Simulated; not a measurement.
# SiC (P6_3mc): N_i (void), q = −1

Aim: the structure, spin and electronic states of N_i (void) in SiC (P6_3mc) with charge −1. The model is a cell of 108 host atoms with 1 N put in.

Program: an electronic-structure code. Level of theory: plane-wave PAW DFT, r2SCAN; relaxation and single points of a defect supercell at fixed charge in a uniform background. Results are calculated unless marked as measured.

### Step 1. Starting point

The cell holds 109 atoms: 54 Si, 54 C and 1 N. Its edges and angles: a = 9.236 Å, b = 9.236 Å, c = 15.108 Å, α = 90.0°, β = 90.0°, γ = 120.0°. It derives from SiC (space group P6_3mc). Nearest the centre at fractional (0.111, 0.222, 0.437): N109 at 0.00 Å, Si5 at 2.01 Å, Si53 at 2.01 Å, Si17 at 2.01 Å, C8 at 2.01 Å, C56 at 2.01 Å, C20 at 2.01 Å, Si74 at 2.37 Å. The cell carries charge −1.

The host's dielectric constants go in as inputs: (7.09, 7.09, 7.35) for the electrons alone, (10.43, 10.43, 10.95) with the ions, computed on the host (DFPT, PBEsol, on the r2SCAN cell), and a cell off the functional's own equilibrium shifts the ionic part.

The cell's shortest repeat is 9.2 Å.

### Step 2. Relaxation, r2SCAN

Each atom starts 0.05 Å or so off its site in a random direction: a symmetric start keeps its symmetry, and would miss off-centre moves and Jahn–Teller distortions. Forces are taken at one point at (¼, ¼, ¼). The cell holds 1 electron more than the neutral one, with a uniform background that keeps it neutral on the whole.

The input, qm1.relax/input.yaml:

```yaml
crystal:
  lattice:
    - [9.23599493, 0.0, 0.0]
    - [-4.61799746, 7.99860624, 0.0]
    - [0.0, 0.0, 15.1078644]
  atoms:
    - { symbol: Si, position: [0.11111111, 0.22222222, 0.8329854] }
    - { symbol: Si, position: [0.22222222, 0.11111111, 0.3329854] }
    - { symbol: Si, position: [0.22222222, 0.11111111, 0.66650102] }
    - { symbol: Si, position: [0.11111111, 0.22222222, 0.16650102] }
    - { symbol: Si, position: [0.0, 0.0, 0.49972248] }
    - { symbol: Si, position: [0.0, 0.0, 0.99972248] }
    - { symbol: C, position: [0.0, 0.0, 0.87436694] }
    - { symbol: C, position: [0.0, 0.0, 0.37436694] }
    - { symbol: C, position: [0.11111111, 0.22222222, 0.70799668] }
    - { symbol: C, position: [0.22222222, 0.11111111, 0.20799668] }
    - { symbol: C, position: [0.22222222, 0.11111111, 0.54152848] }
    - { symbol: C, position: [0.11111111, 0.22222222, 0.04152848] }
    - { symbol: Si, position: [0.11111111, 0.55555556, 0.8329854] }
    - { symbol: Si, position: [0.22222222, 0.44444444, 0.3329854] }
    - { symbol: Si, position: [0.22222222, 0.44444444, 0.66650102] }
    - { symbol: Si, position: [0.11111111, 0.55555556, 0.16650102] }
    - { symbol: Si, position: [0.0, 0.33333333, 0.49972248] }
    - { symbol: Si, position: [0.0, 0.33333333, 0.99972248] }
    - { symbol: C, position: [0.0, 0.33333333, 0.87436694] }
    - { symbol: C, position: [0.0, 0.33333333, 0.37436694] }
    - { symbol: C, position: [0.11111111, 0.55555556, 0.70799668] }
    - { symbol: C, position: [0.22222222, 0.44444444, 0.20799668] }
    - { symbol: C, position: [0.22222222, 0.44444444, 0.54152848] }
    - { symbol: C, position: [0.11111111, 0.55555556, 0.04152848] }
    - { symbol: Si, position: [0.11111111, 0.88888889, 0.8329854] }
    - { symbol: Si, position: [0.22222222, 0.77777778, 0.3329854] }
    - { symbol: Si, position: [0.22222222, 0.77777778, 0.66650102] }
    - { symbol: Si, position: [0.11111111, 0.88888889, 0.16650102] }
    - { symbol: Si, position: [0.0, 0.66666667, 0.49972248] }
    - { symbol: Si, position: [0.0, 0.66666667, 0.99972248] }
    - { symbol: C, position: [0.0, 0.66666667, 0.87436694] }
    - { symbol: C, position: [0.0, 0.66666667, 0.37436694] }
    - { symbol: C, position: [0.11111111, 0.88888889, 0.70799668] }
    - { symbol: C, position: [0.22222222, 0.77777778, 0.20799668] }
    - { symbol: C, position: [0.22222222, 0.77777778, 0.54152848] }
    - { symbol: C, position: [0.11111111, 0.88888889, 0.04152848] }
    - { symbol: Si, position: [0.44444444, 0.22222222, 0.8329854] }
    - { symbol: Si, position: [0.55555556, 0.11111111, 0.3329854] }
    - { symbol: Si, position: [0.55555556, 0.11111111, 0.66650102] }
    - { symbol: Si, position: [0.44444444, 0.22222222, 0.16650102] }
    - { symbol: Si, position: [0.33333333, 0.0, 0.49972248] }
    - { symbol: Si, position: [0.33333333, 0.0, 0.99972248] }
    - { symbol: C, position: [0.33333333, 0.0, 0.87436694] }
    - { symbol: C, position: [0.33333333, 0.0, 0.37436694] }
    - { symbol: C, position: [0.44444444, 0.22222222, 0.70799668] }
    - { symbol: C, position: [0.55555556, 0.11111111, 0.20799668] }
    - { symbol: C, position: [0.55555556, 0.11111111, 0.54152848] }
    - { symbol: C, position: [0.44444444, 0.22222222, 0.04152848] }
    - { symbol: Si, position: [0.44444444, 0.55555556, 0.8329854] }
    - { symbol: Si, position: [0.55555556, 0.44444444, 0.3329854] }
    - { symbol: Si, position: [0.55555556, 0.44444444, 0.66650102] }
    - { symbol: Si, position: [0.44444444, 0.55555556, 0.16650102] }
    - { symbol: Si, position: [0.33333333, 0.33333333, 0.49972248] }
    - { symbol: Si, position: [0.33333333, 0.33333333, 0.99972248] }
    - { symbol: C, position: [0.33333333, 0.33333333, 0.87436694] }
    - { symbol: C, position: [0.33333333, 0.33333333, 0.37436694] }
    - { symbol: C, position: [0.44444444, 0.55555556, 0.70799668] }
    - { symbol: C, position: [0.55555556, 0.44444444, 0.20799668] }
    - { symbol: C, position: [0.55555556, 0.44444444, 0.54152848] }
    - { symbol: C, position: [0.44444444, 0.55555556, 0.04152848] }
[... 34 lines left out ...]
    - { symbol: C, position: [0.88888889, 0.44444444, 0.54152848] }
    - { symbol: C, position: [0.77777778, 0.55555556, 0.04152848] }
    - { symbol: Si, position: [0.77777778, 0.88888889, 0.8329854] }
    - { symbol: Si, position: [0.88888889, 0.77777778, 0.3329854] }
    - { symbol: Si, position: [0.88888889, 0.77777778, 0.66650102] }
    - { symbol: Si, position: [0.77777778, 0.88888889, 0.16650102] }
    - { symbol: Si, position: [0.66666667, 0.66666667, 0.49972248] }
    - { symbol: Si, position: [0.66666667, 0.66666667, 0.99972248] }
    - { symbol: C, position: [0.66666667, 0.66666667, 0.87436694] }
    - { symbol: C, position: [0.66666667, 0.66666667, 0.37436694] }
    - { symbol: C, position: [0.77777778, 0.88888889, 0.70799668] }
    - { symbol: C, position: [0.88888889, 0.77777778, 0.20799668] }
    - { symbol: C, position: [0.88888889, 0.77777778, 0.54152848] }
    - { symbol: C, position: [0.77777778, 0.88888889, 0.04152848] }
    - { symbol: "N", position: [0.111111, 0.222222, 0.437048] }
  host:
    repeats: [3, 3, 1]
    atoms:
      - { symbol: Si, position: [0.33333333, 0.66666667, 0.8329854] }
      - { symbol: Si, position: [0.66666667, 0.33333333, 0.3329854] }
      # ... 10 more atoms of the perfect host
total_charge: -1
basis:
  ecutwfc: 500
  xc_grid: 2
hamiltonian:
  xc: r2scan
  pseudopotentials: { kind: paw, paw: { folder: soft_1 } }
kpoints:
  mp_grid: { grid: [1, 1, 1], shift: [0.25, 0.25, 0.25] }
scf:
  occupations: { method: fixed }
  max_iter: 60
output:
  forces: true
  charged_corrections:
    epsilon: [7.09, 7.09, 7.35]
    static_epsilon: [10.43, 10.43, 10.95]
    defect_position: [0.111111, 0.222222, 0.437048]
relax:
  f_tol: 0.02
  max_steps: 80
  random_displacement: { amplitude: 0.05, seed: 1922 }
checkpoint:
  write: "../qm1.relax.run"
  compress: false
  write_wavefunctions: true
  write_every: 100000
```

On the command line:

```sh
$ dft run input.yaml --threads 4 --pin off --max-ram 15073MiB --backend cpu --events-out ev --progress --plain --runs-dir out
```

Numbers of over 12 decimals in the logs are rounded to 6 here.

Output:

```text
[... repeated set-up lines and file paths are left out, and long positions are rounded to six places ...]
Engine: dft, aarch64-unknown-linux-gnu
Pseudopotentials: kind: paw
Pseudopotential: Si, paw, valence charge 4, recommended cutoff 500 eV (meta_gga), soft_1/Si.paw
Pseudopotential: C, paw, valence charge 4, recommended cutoff 500 eV (meta_gga), soft_1/C.paw
Pseudopotential: N, paw, valence charge 5, recommended cutoff 500 eV (meta_gga), soft_1/N.paw
Functional definition: r2SCAN
  parameter k0 = 0.174
  parameter k1 = 0.065
  parameter a1 = 4.9479
  exchange = r2scan_x(k0 = k0, k1 = k1, a1 = a1)
  correlation = r2scan_c
Crystal: 109 atoms, lattice volume = 1116.095 Å³
Basis set: ecut = 500 eV, 28399 PW (Γ), exchange–correlation on 144×144×240 points (8 copies of the dense FFT grid, shifted against one another)
Bands: 328, of which v1, the nominal top of the filled ones, is band 219 counted from 1 (218 counted from 0)
Symmetry: 1 space group operations
k-points: 1
Non-local potential: Si, projectors of the file, l = 0: 2, l = 1: 2, l = 2: 1
Non-local potential: C, projectors of the file, l = 0: 2, l = 1: 2, l = 2: 1
Non-local potential: N, projectors of the file, l = 0: 2, l = 1: 2, l = 2: 1
PAW form: soft (Blöchl's): semilocal exchange-correlation on the pseudo side does not see the compensation charge
PAW frozen core: Si, regenerated for the run's functional (the file was generated under x = pbe(κ = 0.804, μ = 0.219515), c = pbe(β = 0.066725))
PAW frozen core: C, regenerated for the run's functional (the file was generated under x = pbe(κ = 0.804, μ = 0.219515), c = pbe(β = 0.066725))
PAW frozen core: N, regenerated for the run's functional (the file was generated under x = pbe(κ = 0.804, μ = 0.219515), c = pbe(β = 0.066725))
PAW one-centre angular grid: Si, 302 points (default); XC on 160 Gauss nodes
PAW one-centre angular grid: C, 302 points (default); XC on 219 of its mesh's 2255 points in the sphere
PAW one-centre angular grid: N, 302 points (default); XC on 160 Gauss nodes
Initial density: superposition of atomic densities (chi_scale 0.1, normalization cell, long waves kept (reshape's long-wave potential 0.40 eV rms))
Initial wavefunctions: pseudopotential atomic-orbital guess
Functional: x = r2scan, c = r2scan; τ floored in thin density (d = 2e-4 eV/Å³)
SCF iter   1: F=—  HF=-48553.427690 eV  |F-HF|=—  |Δ(HF+E_count)|=         —  Δρ=1.32e-1  dr2=2.43e2  dr2_τ=2.74e1  ethr=3.10e-3  ⟨swp⟩=5.0  Hψ=1124  notcnv=0  defer=104
preconditioner: auto → Resta (q_TF=auto, 2.334 Å⁻¹)  ε∞=3.9  [insulator: Δε(μ)=0.136 eV  Ē_g=13.608 eV  n_scr=244 (ndim 8)  ℏωp=23.3 eV  f_vac=0.000  ε∞_Penn≈3.9]
SCF iter   2: F=—  HF=-48495.166506 eV  |F-HF|=—  |Δ(HF+E_count)|=    5.83e1  Δρ=5.23e-2  dr2=2.96e1  dr2_τ=3.29e0  ethr=3.10e-3  ⟨swp⟩=4.0  Hψ=690  notcnv=0  defer=103
SCF iter   3: F=—  HF=-48497.818767 eV  |F-HF|=—  |Δ(HF+E_count)|=    2.65e0  Δρ=4.04e-2  dr2=4.04e1  dr2_τ=2.35e0  ethr=3.10e-3  ⟨swp⟩=5.0  Hψ=576  notcnv=0  defer=106
SCF iter   4: F=—  HF=-48496.831289 eV  |F-HF|=—  |Δ(HF+E_count)|=   9.87e-1  Δρ=2.00e-2  dr2=5.91e0  dr2_τ=2.62e-1  ethr=3.10e-3  ⟨swp⟩=5.0  Hψ=570  notcnv=0  defer=106
SCF iter   5: F=—  HF=-48496.728629 eV  |F-HF|=—  |Δ(HF+E_count)|=   1.03e-1  Δρ=1.13e-2  dr2=2.32e0  dr2_τ=8.45e-2  ethr=1.35e-3  ⟨swp⟩=3.0  Hψ=342  notcnv=0  defer=106
SCF iter   6: F=—  HF=-48496.554615 eV  |F-HF|=—  |Δ(HF+E_count)|=   1.74e-1  Δρ=4.67e-3  dr2=6.23e-1  dr2_τ=1.59e-2  ethr=5.31e-4  ⟨swp⟩=3.0  Hψ=230  notcnv=0  defer=107
SCF iter   7: F=—  HF=-48496.475183 eV  |F-HF|=—  |Δ(HF+E_count)|=   7.94e-2  Δρ=1.63e-3  dr2=4.03e-2  dr2_τ=7.14e-4  ethr=1.42e-4  ⟨swp⟩=3.0  Hψ=357  notcnv=0  defer=107
SCF iter   8: F=—  HF=-48496.475482 eV  |F-HF|=—  |Δ(HF+E_count)|=   2.99e-4  Δρ=1.78e-3  dr2=4.76e-2  dr2_τ=1.91e-3  ethr=9.20e-6  ⟨swp⟩=4.0  Hψ=452  notcnv=0  defer=107
SCF iter   9: F=—  HF=-48496.471902 eV  |F-HF|=—  |Δ(HF+E_count)|=   3.58e-3  Δρ=8.51e-4  dr2=8.33e-3  dr2_τ=3.17e-4  ethr=9.20e-6  ⟨swp⟩=3.0  Hψ=341  notcnv=0  defer=107
SCF iter  10: F=—  HF=-48496.470742 eV  |F-HF|=—  |Δ(HF+E_count)|=   1.16e-3  Δρ=4.13e-4  dr2=1.77e-3  dr2_τ=5.38e-5  ethr=1.90e-6  ⟨swp⟩=2.0  Hψ=266  notcnv=0  defer=107
SCF iter  11: F=—  HF=-48496.470605 eV  |F-HF|=—  |Δ(HF+E_count)|=   1.37e-4  Δρ=2.21e-4  dr2=3.27e-4  dr2_τ=1.61e-5  ethr=4.05e-7  ⟨swp⟩=2.0  Hψ=445  notcnv=0  defer=107
SCF iter  12: F=—  HF=-48496.470568 eV  |F-HF|=—  |Δ(HF+E_count)|=   3.66e-5  Δρ=7.62e-5  dr2=2.95e-5  dr2_τ=9.03e-7  ethr=7.46e-8  ⟨swp⟩=2.0  Hψ=444  notcnv=0  defer=107
SCF iter  13: F=-48496.470565 eV  HF=-48496.470567 eV  |F-HF|=1.46e-6  |Δ(HF+E_count)|=   1.31e-6  Δρ=1.48e-5  dr2=2.35e-6  dr2_τ=1.41e-7  ethr=2.28e-9  ⟨swp⟩=5.0  Hψ=991  notcnv=0
SCF 1 converged in 13 iterations: F = -48496.470565 eV  dr2 = 2.35e-6
  greatest PAW one-centre occupation: 0.866 electrons in one spin orbital (limit 2), on the N atom at site 108 (counted from 0), in its partial waves of l = 0
relax step   1: F+E_penalty+E_count = -48496.47056533 eV  Δ(F+E_penalty+E_count) = +0.000e0 eV  max|allowed force component| = 3.402e0 eV/Å  Δτ_max = 0.0000 Å  (13 SCF iters, dr2 threshold 1.00e-5 eV, accepted)
[... the SCF cycles and remarks between the steps are left out from here to the last step ...]
relax step   2: F+E_penalty+E_count = -48499.84668386 eV  Δ(F+E_penalty+E_count) = -3.376e0 eV  max|allowed force component| = 2.143e0 eV/Å  Δτ_max = 0.0907 Å  (7 SCF iters, dr2 threshold 1.00e-4 eV, accepted)
relax step   3: F+E_penalty+E_count = -48501.51609031 eV  Δ(F+E_penalty+E_count) = -1.669e0 eV  max|allowed force component| = 2.250e0 eV/Å  Δτ_max = 0.2000 Å  (7 SCF iters, dr2 threshold 1.00e-4 eV, accepted)
relax step   4: F+E_penalty+E_count = -48501.91193767 eV  Δ(F+E_penalty+E_count) = -3.958e-1 eV  max|allowed force component| = 3.044e0 eV/Å  Δτ_max = 0.1934 Å  (6 SCF iters, dr2 threshold 1.00e-4 eV, accepted)
relax step   5: F+E_penalty+E_count = -48502.53759385 eV  Δ(F+E_penalty+E_count) = -6.257e-1 eV  max|allowed force component| = 1.424e0 eV/Å  Δτ_max = 0.2000 Å  (6 SCF iters, dr2 threshold 1.00e-4 eV, accepted)
relax step   6: F+E_penalty+E_count = -48502.95396649 eV  Δ(F+E_penalty+E_count) = -4.164e-1 eV  max|allowed force component| = 1.942e0 eV/Å  Δτ_max = 0.1382 Å  (6 SCF iters, dr2 threshold 1.00e-4 eV, accepted)
relax step   7: F+E_penalty+E_count = -48503.47065919 eV  Δ(F+E_penalty+E_count) = -5.167e-1 eV  max|allowed force component| = 1.841e0 eV/Å  Δτ_max = 0.1930 Å  (6 SCF iters, dr2 threshold 1.00e-4 eV, accepted)
[...]
relax step  11: F+E_penalty+E_count = -48505.07840418 eV  Δ(F+E_penalty+E_count) = -2.935e-1 eV  max|allowed force component| = 6.276e-1 eV/Å  Δτ_max = 0.2000 Å  (6 SCF iters, dr2 threshold 1.00e-4 eV, accepted)
relax step  12: F+E_penalty+E_count = -48505.26578160 eV  Δ(F+E_penalty+E_count) = -1.874e-1 eV  max|allowed force component| = 1.189e0 eV/Å  Δτ_max = 0.1941 Å  (6 SCF iters, dr2 threshold 1.00e-4 eV, accepted)
relax step  13: F+E_penalty+E_count = -48505.39298116 eV  Δ(F+E_penalty+E_count) = -1.272e-1 eV  max|allowed force component| = 8.920e-1 eV/Å  Δτ_max = 0.1372 Å  (6 SCF iters, dr2 threshold 1.00e-4 eV, accepted)
relax step  14: F+E_penalty+E_count = -48505.53782708 eV  Δ(F+E_penalty+E_count) = -1.448e-1 eV  max|allowed force component| = 6.404e-1 eV/Å  Δτ_max = 0.0833 Å  (5 SCF iters, dr2 threshold 1.00e-4 eV, accepted)
relax step  15: F+E_penalty+E_count = -48505.64558290 eV  Δ(F+E_penalty+E_count) = -1.078e-1 eV  max|allowed force component| = 2.576e-1 eV/Å  Δτ_max = 0.1267 Å  (5 SCF iters, dr2 threshold 1.00e-4 eV, accepted)
relax step  16: F+E_penalty+E_count = -48505.65017264 eV  Δ(F+E_penalty+E_count) = -4.590e-3 eV  max|allowed force component| = 1.403e-1 eV/Å  Δτ_max = 0.0254 Å  (4 SCF iters, dr2 threshold 1.07e-5 eV, accepted)
relax step  17: F+E_penalty+E_count = -48505.65208967 eV  Δ(F+E_penalty+E_count) = -1.917e-3 eV  max|allowed force component| = 8.500e-2 eV/Å  Δτ_max = 0.0306 Å  (5 SCF iters, dr2 threshold 3.19e-6 eV, accepted)
relax step  18: F+E_penalty+E_count = -48505.64626676 eV  Δ(F+E_penalty+E_count) = +5.823e-3 eV  max|allowed force component| = 3.115e-1 eV/Å  Δτ_max = 0.0277 Å  (5 SCF iters, dr2 threshold 2.14e-6 eV, rejected (line search))
SCF iter   1: F=—  HF=-48505.652779 eV  |F-HF|=—  |Δ(HF+E_count)|=         —  Δρ=1.08e-3  dr2=1.06e-2  dr2_τ=2.97e-2  ethr=2.67e-5  ⟨swp⟩=5.0  Hψ=628  notcnv=0  defer=107
SCF iter   2: F=—  HF=-48505.654886 eV  |F-HF|=—  |Δ(HF+E_count)|=   2.11e-3  Δρ=6.15e-4  dr2=3.12e-3  dr2_τ=4.09e-5  ethr=2.41e-6  ⟨swp⟩=2.0  Hψ=557  notcnv=0  defer=107
SCF iter   3: F=—  HF=-48505.654307 eV  |F-HF|=—  |Δ(HF+E_count)|=   5.79e-4  Δρ=1.20e-4  dr2=1.21e-4  dr2_τ=2.96e-5  ethr=7.12e-7  ⟨swp⟩=2.0  Hψ=443  notcnv=0  defer=107
SCF iter   4: F=—  HF=-48505.654334 eV  |F-HF|=—  |Δ(HF+E_count)|=   2.73e-5  Δρ=4.48e-5  dr2=1.31e-5  dr2_τ=1.17e-6  ethr=2.76e-8  ⟨swp⟩=3.0  Hψ=445  notcnv=0  defer=107
SCF iter   5: F=—  HF=-48505.653890 eV  |F-HF|=—  |Δ(HF+E_count)|=   4.44e-4  Δρ=1.46e-5  dr2=2.54e-6  dr2_τ=3.14e-7  ethr=3.00e-9  ⟨swp⟩=3.0  Hψ=445  notcnv=0  defer=104
SCF iter   6: F=-48505.653890 eV  HF=-48505.653890 eV  |F-HF|=1.26e-8  |Δ(HF+E_count)|=   3.73e-8  Δρ=2.68e-6  dr2=7.23e-8  dr2_τ=6.17e-9  ethr=2.28e-11  ⟨swp⟩=4.0  Hψ=1216  notcnv=0
SCF 19 converged in 6 iterations: F = -48505.653890 eV  dr2 = 7.23e-8
relax step  19: F+E_penalty+E_count = -48505.65388983 eV  Δ(F+E_penalty+E_count) = -1.800e-3 eV  max|allowed force component| = 1.578e-2 eV/Å  Δτ_max = 0.0045 Å  (6 SCF iters, accepted)
NSCF: frozen V_eff on 1 k-points
the band table was solved once a step of the walk had ended and its energy, with any forces and stress, was formed, with the checks that follow a solve (1718 applications of the Hamiltonian). They found nothing against the state; [...]
iter 1 solved again at ethr=1.65e-11 eV; its pass at ethr=3.10e-3 eV (dr2=7.23e-8 eV) is discarded
SCF iter   1: F=—  HF=-48505.653890 eV  |F-HF|=—  |Δ(HF+E_count)|=         —  Δρ=2.68e-6  dr2=7.23e-8  dr2_τ=6.18e-9  ethr=1.65e-11  ⟨swp⟩=1.0  Hψ=913  notcnv=0
SCF iter   2: F=-48505.653890 eV  HF=-48505.653890 eV  |F-HF|=3.00e-9  |Δ(HF+E_count)|=  8.80e-10  Δρ=1.39e-6  dr2=1.84e-8  dr2_τ=4.66e-10  ethr=1.65e-11  ⟨swp⟩=4.0  Hψ=772  notcnv=0
SCF 20 converged in 2 iterations: F = -48505.653890 eV  dr2 = 1.84e-8
NSCF: frozen V_eff on 1 k-points
the band table was solved once a step of the walk had ended and its energy, with any forces and stress, was formed, with the checks that follow a solve (1064 applications of the Hamiltonian). They found nothing against the state; [...]
SCF converged after 2 iterations
Free energy (F): -48505.653890 eV
Harris-Foulkes:  -48505.653890 eV  (|F-HF|=3.00e-9)
Internal energy: -48505.653890 eV  (E = F + TS)
E sigma→0 (E₀):  -48505.653890 eV
Fermi energy:    10.406109 eV
--- Per-component energies (eV) ---
  E_band       = 1404.130893
  E_kinetic    = 7384.806777
  E_local      = -5431.039279  (includes V_loc(G=0)·N_el)
  E_nonlocal   = 2421.607139
  E_hartree    = 1863.806412
  E_xc         = -5555.479117
  E_vxc        = -6472.101285  (∫ρ·V_xc dr)
  E_paw        = -33607.229055  (= ΣΔE_a)
  E_vpaw       = -529.102790  (= ΣTr[D̂ρ^β])
  E_aug_tail   = 0.000807  (compensation charges beyond the density's cutoff)
  E_vtau       = 302.346626  (kinetic-family band-sum trace: ∫τ·v_τ [+ j·A + Jᵃ·Aᵃ] dr)
  E_ewald      = -15576.632833
  E_core_change = -5.494742  (= ΣΔE_core)
  E_smearing   = -0.000000  (= −TS)
  E_closure    = -0.000000  (closes the sum)
  E_deformation_potential = -18.179519  (in the stress; not in F)
  Σ components = -48505.653890   (vs F -48505.653890, Δ=0.00e0)
--- Forces (eV/Å), atoms counted from 1 ---
  atom   1  Si     0.00142069     0.00039922     0.00051747
  atom   2  Si    -0.00014898    -0.00077718     0.00309471
  [... 2 atoms left out ...]
  atom   5  Si     0.00038104     0.00422763     0.01524024
  [... 2 atoms left out ...]
  atom   8  C     -0.00065792    -0.00485806    -0.01370472
  [... 5 atoms left out ...]
  atom  14  Si    -0.00027892     0.00354934    -0.00356879
  [... 2 atoms left out ...]
  atom  17  Si     0.00130774    -0.00074121    -0.00057511
  [... 2 atoms left out ...]
  atom  20  C      0.00387648    -0.00130479     0.00127619
  [... 32 atoms left out ...]
  atom  53  Si     0.00319793    -0.00150744     0.00331912
  [... 2 atoms left out ...]
  atom  56  C     -0.00009563    -0.00330366    -0.00086302
  [... 17 atoms left out ...]
  atom  74  Si    -0.00216658     0.00159641    -0.00897280
  [... 34 atoms left out ...]
  atom 109  N      0.01056169    -0.00262405    -0.00184860
  max |Σ_I F_I| component: 5.83e-2 eV/Å
--- Charged-cell corrections in eV (Makov–Payne, q = -1.000 e, ε = [10.430, 10.430, 10.950]) ---
  F (periodic)     = -48505.653890  (uncorrected; the corrections below are reported, never added to it)
  E_corr1          = +0.166523  (monopole, q²α_M/2ε̄L, of the cell on which ε is isotropic)
  F Makov-Payne    = -48505.487367  (F + E_corr1; no measured alignment; for a localised charge, not one spread in a band: unchecked)
  no potential alignment in this run, which stands beside a crystal: run the host's input off dft write-host-input, and read the two finished runs by dft place-levels (neither reads a slab, a wire or a sheet, whose cell leaves a vacuum)
--- Band table (eV) ---
  k-point 0: bands = ["-8.5509", "-6.4332", "-6.0767", "-5.9635", [... 320 left out ...] "18.2031", "18.2306", "18.2474", "18.2899"]
--- Relaxed structure (19 steps of the walk, 18 accepted, 0 SCFs on fresh bases) ---
  F+E_penalty+E_count = -48505.65388983 eV   max|allowed force component| = 1.578e-2 eV/Å
  atoms:
    - { symbol: Si, position: [0.112515, 0.224432, 0.834469] }
    - { symbol: Si, position: [0.217406, 0.111268, 0.333787] }
    [... 2 atoms left out ...]
    - { symbol: Si, position: [0.010022, 0.006865, 0.523269] }
    [... 2 atoms left out ...]
    - { symbol: C, position: [-0.016989, -0.004955, 0.340953] }
    [... 5 atoms left out ...]
    - { symbol: Si, position: [0.221270, 0.444342, 0.333268] }
    [... 2 atoms left out ...]
    - { symbol: Si, position: [-0.000744, 0.332569, 0.499575] }
    [... 2 atoms left out ...]
    - { symbol: C, position: [-0.002639, 0.332971, 0.373856] }
    [... 32 atoms left out ...]
    - { symbol: Si, position: [0.332774, 0.333173, 0.500619] }
    [... 2 atoms left out ...]
    - { symbol: C, position: [0.334623, 0.337236, 0.373683] }
    [... 17 atoms left out ...]
    - { symbol: Si, position: [0.880529, 0.114383, 0.324612] }
    [... 34 atoms left out ...]
    - { symbol: N, position: [0.073301, 0.035848, 0.422248] }
```

Run time: 9.8 min. Hardware: 4 threads of Arm Neoverse V1, shared host; peak memory 3 GiB.

(Part 1 of 2 ends here.)

[Logs are printed without paths, hosts, clocks, repeated set-up lines and the standing remarks that a program may print on its own settings, such as how far it seeks lower states.]

[Hosts, paths, dates, database ids (printed as entryN), source tags and the programs' standing remarks are cut or masked in the printed files.]

[A defect's name tells the site on which it was built; relaxed atoms can leave that site.]

[For some hosts the program warned that the k-mesh of the response run may be too coarse for force constants and the static dielectric constant; such warnings are not shown here.]
